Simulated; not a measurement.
## NaCl (Fm-3m): heat capacity C_V against temperature, fitted and tested on a withheld row

The database entry behind the starting cell differs from later determinations by our own check (an axis about 0.4 % short against later determinations), so it need not match the best structure at ambient conditions.

System: NaCl (Fm-3m), 1 Na and 1 Cl in the cell. Cell as run: a = 3.961, b = 3.961, c = 3.961 Å, angles 60.0, 60.0, 60.0°, 2 atoms. From the study “Lattice dynamics of NaCl (Fm-3m)”.

Method: DFT PBEsol, scalar-relativistic, plane waves, PAW. Settings shared by all rows: cutoff 420 eV, 8×8×8 k-mesh, 4×4×4 q-mesh, fixed occupations. Without the field, the optical modes at Γ form one degenerate level at 166 cm⁻¹. With the macroscopic field of the longitudinal modes the top of the zone-centre spectrum lies at 255 cm⁻¹, against 166 cm⁻¹ without it. These are harmonic frequencies at zero temperature: anharmonic shifts, linewidths and thermal expansion are left out.

Harmonic thermodynamic functions per atom, from the density of states. Interpolated from a 4×4×4 q mesh.

Results; the value marked ? is withheld:

```
temperature (K)  heat capacity C_V (J/mol-atom/K)
              0                              0.00
             50                              8.16
            100                             17.66
            200                             22.74
            300                                 ?
            400                             24.36
            500                             24.57
            600                             24.68
            700                             24.75
            800                             24.79
            900                             24.82
           1000                             24.85
```

**Question.** What heat capacity C_V should the row at temperature = 300 K hold? Fit a suitable law to the other rows.

**Law.** At high temperature the harmonic heat capacity approaches 3R as C_V = 3R (1 − Θ²/20T² + b/T⁴), a parabola in 1/T², with Θ the second-moment Debye temperature. Only rows above 0.85 × 3R are used. In symbols, C_V = c0 + c1 w + c2 w², w = 10⁴/T², with heat capacity C_V in J/mol-atom/K.

**Fit.** Least squares on 8 rows gives c0 = 24.9394, c1 = -9.3996 and c2 = 2.407.

```
temperature (K)         w  computed     fit  computed − fit
            200      0.25     22.74  22.740           0.000
            400    0.0625     24.36  24.361          -0.001
            500      0.04     24.57  24.567           0.003
            600  0.027778     24.68  24.680           0.000
            700  0.020408     24.75  24.749           0.001
            800  0.015625     24.79  24.793          -0.003
            900  0.012346     24.82  24.824          -0.004
           1000      0.01     24.85  24.846           0.004
```

The intercept, 24.94, stands against 3R = 24.94 J/(mol K). From the linear term, Θ = √(−20 × 10⁴ c1 / c0) = 275 K.

**Prediction.** At temperature = 300 K, w = 0.11111, so the law predicts 23.925 J/mol-atom/K. The computed value is 23.92 J/mol-atom/K, within one unit of its last digit of the prediction. The row lies between fitted rows, so this is an interpolation. The miss is of the size of the rounding of the printed values.

Measured cost: 60 s on 4 threads of Arm Neoverse V1, shared host (DFPT phonons, PBEsol, NaCl, 2 atoms, k-mesh 8×8×8, cutoff 420 eV, q-mesh 4×4×4).

[Logs are printed without paths, hosts, clocks, repeated set-up lines and the standing remarks that a program may print on its own settings, such as how far it seeks lower states.]

[Hosts, paths, dates, database ids (printed as entryN), source tags and the programs' standing remarks are cut or masked in the printed files.]
